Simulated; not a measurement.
# WSO (model structure): second-harmonic generation and kin

Aim: the second-order susceptibility of WSO (model structure), which has no centre of inversion. The cell was made here by substitution or stacking, whether or not such a phase is known.

Program: an electronic-structure code. Level of theory: DFT, PBE, plane-wave PAW, default files, scalar-relativistic, independent-particle optical response without local fields. Results are calculated unless marked as measured.

## (1) The structure

The cell holds 3 atoms: 1 W, 1 S and 1 O. Cell: a = 2.880 Å, b = 2.880 Å, c = 29.460 Å, α = 90.0°, β = 90.0°, γ = 120.0°. The S of the upper face replaced by O in a single layer of WS2. Vacuum lies along c. The height across the vacuum is the one that the program set for its solve, not the one typed.

## (2) Relaxation

Spectra hang on bond lengths, so the cell is first brought to its minimum.

This step: DFT, PBE, plane-wave PAW, default files, scalar-relativistic, relaxation.

input.yaml

```yaml
crystal:
  lattice:
    - [2.87995161, 0.0, 0.0]
    - [-1.43997581, 2.49411125, 0.0]
    - [0.0, 0.0, 19.125]
  atoms:
    - { symbol: W, position: [0.0, 0.0, 0.5] }
    - { symbol: S, position: [0.33333333, 0.66666667, 0.42600938] }
    - { symbol: O, position: [0.33333333, 0.66666667, 0.57399062] }
  periodic: [true, true, false]
kpoints:
  mp_grid: { grid: [11, 11, 1] }
scf:
  occupations: { method: fermi_dirac, width: 0.05 }
hamiltonian:
  xc: pbe
  pseudopotentials: { kind: paw }
output:
  forces: true
  stress: true
relax:
  f_tol: 0.02
  max_steps: 50
  cell: {}
```

Launch:

```bash
$ dft run input.yaml --threads 4 --pin off --max-ram 8192MiB --backend cpu --events-out ev --progress --plain --runs-dir out
```

Numbers of over 12 decimals in the logs are rounded to 6 here.

The program printed:

```text
[...]
F+E_penalty+E_count = -11855.67716299 eV   max|allowed force component| = 6.517e-4 eV/Å   (the final SCF, on the basis selected at the relaxed cell)
  cell:  # Å, volume = 230.4098 Å³
    - [3.005154, 3.0122490580903933e-9, 0]
    - [-1.502577, 2.602539488284, 0]
    - [0, 0, 29.46028243]
  atoms:
    - { symbol: W, position: [2.6680775051122654e-17, 5.336155050885926e-17, 0.329897] }
    - { symbol: S, position: [0.333333, 0.666667, 0.274403] }
    - { symbol: O, position: [0.333333, 0.666667, 0.369469] }
[key lines of the parts left out:]
SCF converged after 7 iterations
Free energy (F): -11855.677163 eV
Fermi energy:    -4.829246 eV
P = ½ c Tr σ = 0.0174 N/m
```

Wall time 15 s (4 threads of Arm Neoverse V2, shared host); peak memory 0.5 GiB.

With the open boundary the program solves in a cell lengthened to 29.5 Å along the normal; volumes below are of that cell.

Step by step:

```tsv
step	energy less that of the first step (eV)	largest force component (eV/Å)	volume (Å³)
1	0.0000	11.2217	211.61
2	-1.4682	1.6129	232.78
3	-1.5333	0.1429	229.39
4	-1.5337	0.0105	230.17
5	-1.5338	0.0064	230.00
6*	-1.5455	0.0072	230.00
7	-1.5454	0.0006	230.41
8*	-1.5456	0.0007	230.41
```

Relaxation steps marked * repeat the geometry before them on a plane-wave basis chosen anew for their cell, so energy and pressure can jump there.

The run keeps the 6 symmetry operations that it works with, so distortions that break them were not tested.

```tsv
cell as run	before	after	change
a (Å)	2.880	3.005	+4.3 %
b (Å)	2.880	3.005	+4.3 %
```

The atoms that moved most (Å, along periodic axes as changes of fractional coordinates times the final cell, across vacuum about the mean position):

```tsv
atom	dx	dy	dz	length
W1	0.000	0.000	0.156	0.156
O3	0.000	0.000	-0.093	0.093
S2	0.000	0.000	-0.063	0.063
```

Final coordinates:

```xyz
3
Lattice="3.0052 0.0000 0.0000 -1.5026 2.6025 0.0000 0.0000 0.0000 29.4603" Properties=species:S:1:pos:R:3
W     0.0000    0.0000    9.7189
S     0.0000    1.7350    8.0840
O     0.0000    1.7350   10.8847
```

The relaxation ends with a largest force component of 6.5e-4 eV/Å.

## (3) Ground state and bands

First the ground state: is it a metal or has it a gap?

This step: DFT, PBE, plane-wave PAW, default files, scalar-relativistic, ground state.

input.yaml

```yaml
crystal:
  lattice:
    - [3.00515375, 3.0e-09, 0.0]
    - [-1.5025768776, 2.6025394883, 0.0]
    - [0.0, 0.0, 29.46028243]
  atoms:
    - { symbol: W, position: [0.0, 0.0, 0.3298968388] }
    - { symbol: S, position: [0.3333333333, 0.6666666667, 0.2744031365] }
    - { symbol: O, position: [0.3333333333, 0.6666666667, 0.3694686933] }
  periodic: [true, true, false]
kpoints:
  mp_grid: { grid: [10, 10, 1] }
  band_path:
    path:
      - [0.0, 0.0, 0.0]
      - [0.5, 0.0, 0.0]
      - [0.33333333, 0.33333333, 0.0]
      - [0.0, 0.0, 0.0]
    npoints: 20
scf:
  occupations: { method: fermi_dirac, width: 0.05 }
  n_extra_bands: 7
hamiltonian:
  xc: pbe
  pseudopotentials: { kind: paw }
output:
  forces: true
  stress: true
  populations: true
  write_bands: true
  write_density: true
  write_potential: true
  elf: true
  volumetric_format: npy
```

The program printed:

```text
[...]
Crystal: 3 atoms, lattice volume = 230.410 Å³
Basis set: ecut = 420 eV, 4359 PW (Γ), exchange–correlation on 48×48×400 points (8 copies of the dense FFT grid, shifted against one another)
Bands: 20, of which v1, the nominal top of the filled ones, is band 13 counted from 1 (12 counted from 0)
[...]
k-points: 14 of 100 (time reversal used)
[...]
SCF 1 converged in 9 iterations: F = -11855.677234 eV  dr2 = 8.35e-8
[...]
SCF converged after 9 iterations
Free energy (F): -11855.677234 eV
[...]
Fermi energy:    -4.819498 eV
[...]
```

It took 6.3 s on 4 threads; peak memory 0.54 GiB.

Numbers from this step:

- free energy: -11855.6772 eV
- Fermi energy: -4.819 eV
- gap by band count: 1.681 eV
- electrons: 26
- symmetry operations: 6
- gap on the path: 1.553 eV
- least direct gap on the path: 2.327 eV

There is a gap, 1.55 eV on the path.

## (4) Spectrum

With the density converged, the vertical transitions are summed over the zone.

This step: DFT, PBE, plane-wave PAW, default files, scalar-relativistic, independent-particle optical response without local fields.

input.yaml, the sections that differ from step 3:

```yaml
kpoints:
  mp_grid: { grid: [10, 10, 1] }
scf:
  occupations: { method: fixed }
output:
  optics:
    e_range: [0, 10]
    de: 0.05
    sigma: 0.1
    nscf_kmesh: { grid: [18, 18, 1] }
    bands: { spectra_wanted_up_to: 10 }
# crystal, hamiltonian: as in step 3
```

The program printed:

```text
[...]
Crystal: 3 atoms, lattice volume = 230.410 Å³
Basis set: ecut = 420 eV, 4359 PW (Γ)
Bands: 17, of which v1, the nominal top of the filled ones, is band 13 counted from 1 (12 counted from 0)
Symmetry: 6 space group operations
[...]
k-points: 14 of 100 (time reversal used)
[...]
SCF iter   1: F=—  HF=-11855.678840 eV  |F-HF|=—  |Δ(HF+E_count)|=         —  Δρ=4.27e-3  dr2=6.30e-2  ethr=1.77e-3  ⟨swp⟩=7.7  Hψ=1672  notcnv=0  defer=28
[...]
SCF iter  13: F=-11855.677218 eV  HF=-11855.677218 eV  |F-HF|=1.09e-11  |Δ(HF+E_count)|=  1.27e-11  Δρ=2.12e-8  dr2=6.89e-12  ethr=1.00e-12  ⟨swp⟩=3.0  Hψ=469  notcnv=0
SCF 1 converged in 13 iterations: F = -11855.677218 eV  dr2 = 6.89e-12
[...]
NSCF: frozen V_eff on 37 k-points
[...]
output.optics: what the bands over the 34 summed would add to eps1, eps2 and the energy-loss function is held between a lower and an upper bound (10 Lanczos steps). eps1, eps2 and their loss function (loss_summed_bands) are given on every row as the summed bands alone make them. Along an axis, on a row where the two bounds hold the loss function to about 1 % of the greater of itself and 0.5 % of |1/eps|, its cell (loss_completed) is given, with the completed eps1 and eps2 that it is formed of (a cell that is left empty reads nan in the table and null in the record). The two bounds hold it so along every axis on all 201 rows up to 10.000 eV. [rest of the remark cut]
SCF converged after 13 iterations
Free energy (F): -11855.677218 eV
[...]
Internal energy: -11855.677218 eV  (E = F + TS)
E sigma→0 (E₀):  -11855.677218 eV
Fermi energy:    -5.614699 eV
[...]
--- Band table (eV; the first three rows and the last of 14) ---
  k-point 0: bands = [... 9 lower, -9.1043, -7.8400, -7.8400, -5.6147, -3.2785, -3.2785, -2.7500, -2.7500]
  k-point 1: bands = [... 9 lower, -9.1211, -8.1642, -7.9901, -5.8080, -3.4231, -3.2770, -2.9962, -2.5381]
  k-point 2: bands = [... 9 lower, -9.7276, -8.4537, -8.2068, -6.4447, -3.6410, -3.3202, -2.9115, -1.9701]
  k-point 13: bands = [... 9 lower, -10.4813, -9.9058, -8.7536, -6.6303, -3.9334, -2.5106, -1.6500, -1.0034]
```

The job ended after 29 s (4 threads; peak memory 0.98 GiB).

Read-outs, printed or worked out from the files:

```
static polarisability along x                         : 5.453 Å
onset (0.5 % absorbance, or the direct gap if higher) : 2.328 eV
strongest absorbance peak                             : 4.955 eV
peak absorbance                                       : 27.91 %
least direct gap on the mesh                          : 2.328 eV
bands summed                                          : 34
spectra valid up to                                   : 14.66 eV
program's estimate of the k-sum error in Im epsilon   : 0.08 %
electrons in the f-sum                                : 17.22
```

The absorbance of the free sheet, E ∥ x or y has structure finer than the step of the table below, so its rows give means over 0.25 eV, whole bins alone (the curve runs from 0 to 10 eV). Peaks (eV: height): 3.300: 16.1, 4.200: 18.1, 4.950: 27.9, 8.550: 17.6.

Absorbance of the free sheet, E ∥ x or y against photon energy; means over each step:

photon energy (eV), absorbance of the free sheet, E ∥ x or y (%) and a bar:
```
     1.75        0.0 
     2.00        0.0 
     2.25        2.5 ###
     2.50       10.1 ############
     2.75       12.0 ##############
     3.00       13.0 ###############
     3.25       15.1 ##################
     3.50       11.9 ##############
     3.75        8.4 ##########
     4.00        8.6 ##########
     4.25       15.0 ##################
     4.50       11.6 ##############
     4.75       17.7 #####################
     5.00       25.3 ##############################
     5.25       16.6 ####################
     5.50       13.9 ################
     5.75       14.5 #################
     6.00       16.2 ###################
     6.25       13.5 ################
     6.50       11.7 ##############
     6.75       10.1 ############
     7.00       10.1 ############
     7.25       12.3 ###############
     7.50       13.9 ################
     7.75       13.5 ################
     8.00       11.6 ##############
     8.25       14.3 #################
     8.50       16.6 ####################
     8.75       13.7 ################
     9.00       13.3 ################
     9.25       10.5 ############
     9.50        9.1 ###########
     9.75        9.7 ###########
```

## (5) Second-order susceptibility

The static χ(2) follows from first-order wave functions by the 2n+1 theorem, local fields included.

This step: DFT, PBE, plane-wave PAW, default files, scalar-relativistic, static second-order response by perturbation theory.

input.yaml, as its differences from that of step 4:

```diff
@@ -17,8 +17,3 @@
   pseudopotentials: { kind: paw }
-output:
-  optics:
-    e_range: [0, 10]
-    de: 0.05
-    sigma: 0.1
-    nscf_kmesh: { grid: [18, 18, 1] }
-    bands: { spectra_wanted_up_to: 10 }
+dielectric:
+  raman: true
```

The program printed:

```text
[...]
Crystal: 3 atoms, lattice volume = 230.410 Å³
Basis set: ecut = 420 eV, 4359 PW (Γ), exchange–correlation on 48×48×400 points (8 copies of the dense FFT grid, shifted against one another)
Bands: 17, of which v1, the nominal top of the filled ones, is band 13 counted from 1 (12 counted from 0)
[...]
k-points: 31 of 100 (irreducible under 2 space group operations, time reversal used)
[...]
SCF 1 converged in 11 iterations: F = -11855.677234 eV  dr2 = 4.14e-11
[...]
DFPT response loops at Γ: preconditioner auto → none (the input reference at scf.mixing.eps_inf says where Resta's filter doesn't serve); β = 0.50; Broyden in place of MSR1
[...]
Bands: 14, of which v1, the nominal top of the filled ones, is band 13 counted from 1 (12 counted from 0)
k-points: 210 of 800 (irreducible under 2 space group operations, time reversal used)
[...]
SCF 1 converged in 8 iterations: F = -11855.671941 eV  dr2 = 3.54e-12
[...]
SCF converged after 11 iterations
Free energy (F): -11855.677234 eV
[...]
Fermi energy:    -5.614813 eV
[...]
ε∞ (high-frequency dielectric tensor):
[...]
α∞ (the layer's polarisability for a field applied outside it; Å, Gaussian; ε∞ is over the cell's 29.460 Å):
[...]
solved inside a basis spanned on kpoints, on 20×20×2 k-points: ε∞ is read to err by 8.9e-3, Z* by 1.5e-2 e (field_mesh: kpoints solves on kpoints); Z* is corrected for what the basis lacks
[...]
```

Elapsed: 8.3 min, on 4 threads; peak memory 2.4 GiB; 32 min of CPU time.

Numbers from this step:

- largest chi(2) component at low energy: 21.20 nm pm/V

Static second-order susceptibility; symmetry ties some of these components together, cell value times cell height. Chi2, by row:

```tsv
component	χ(2) (nm·pm/V)
xxy	21.2
xxz	3.45
yyy	-21.2
yyz	3.45
zzz	0.28
```

## (6) Outcome

```json
{
 "gap on the path": "1.55 eV",
 "least direct gap on the path": "2.33 eV",
 "static polarisability along x": "5.45 Å",
 "onset (0.5 % absorbance, or the direct gap if higher)": "2.33 eV",
 "strongest absorbance peak": "4.96 eV",
 "peak absorbance": "27.9 %",
 "largest chi(2) component at low energy (second-order susceptibility)": "21.2 nm pm/V"
}
```

In words: The largest component at low energy is 21.2 nm pm/V. In the base spectrum excitons and phonon-assisted transitions are missing, and so are local fields; PBE gaps are as a rule too small, which pulls the onset down and the polarisability up. In the base run ε includes the program's bounded estimate of what the bands above those summed add. Spin-orbit coupling is left out although heavy atoms are present. In the base run the cell is 29.5 Å high, and the in-plane polarisability is (ε − 1) times that height over 4π; a run in another cell uses its own height.

[Logs are printed without paths, hosts, clocks, repeated set-up lines and the standing remarks that a program may print on its own settings, such as how far it seeks lower states.]

[Hosts, paths, dates, database ids (printed as entryN), source tags and the programs' standing remarks are cut or masked in the printed files.]
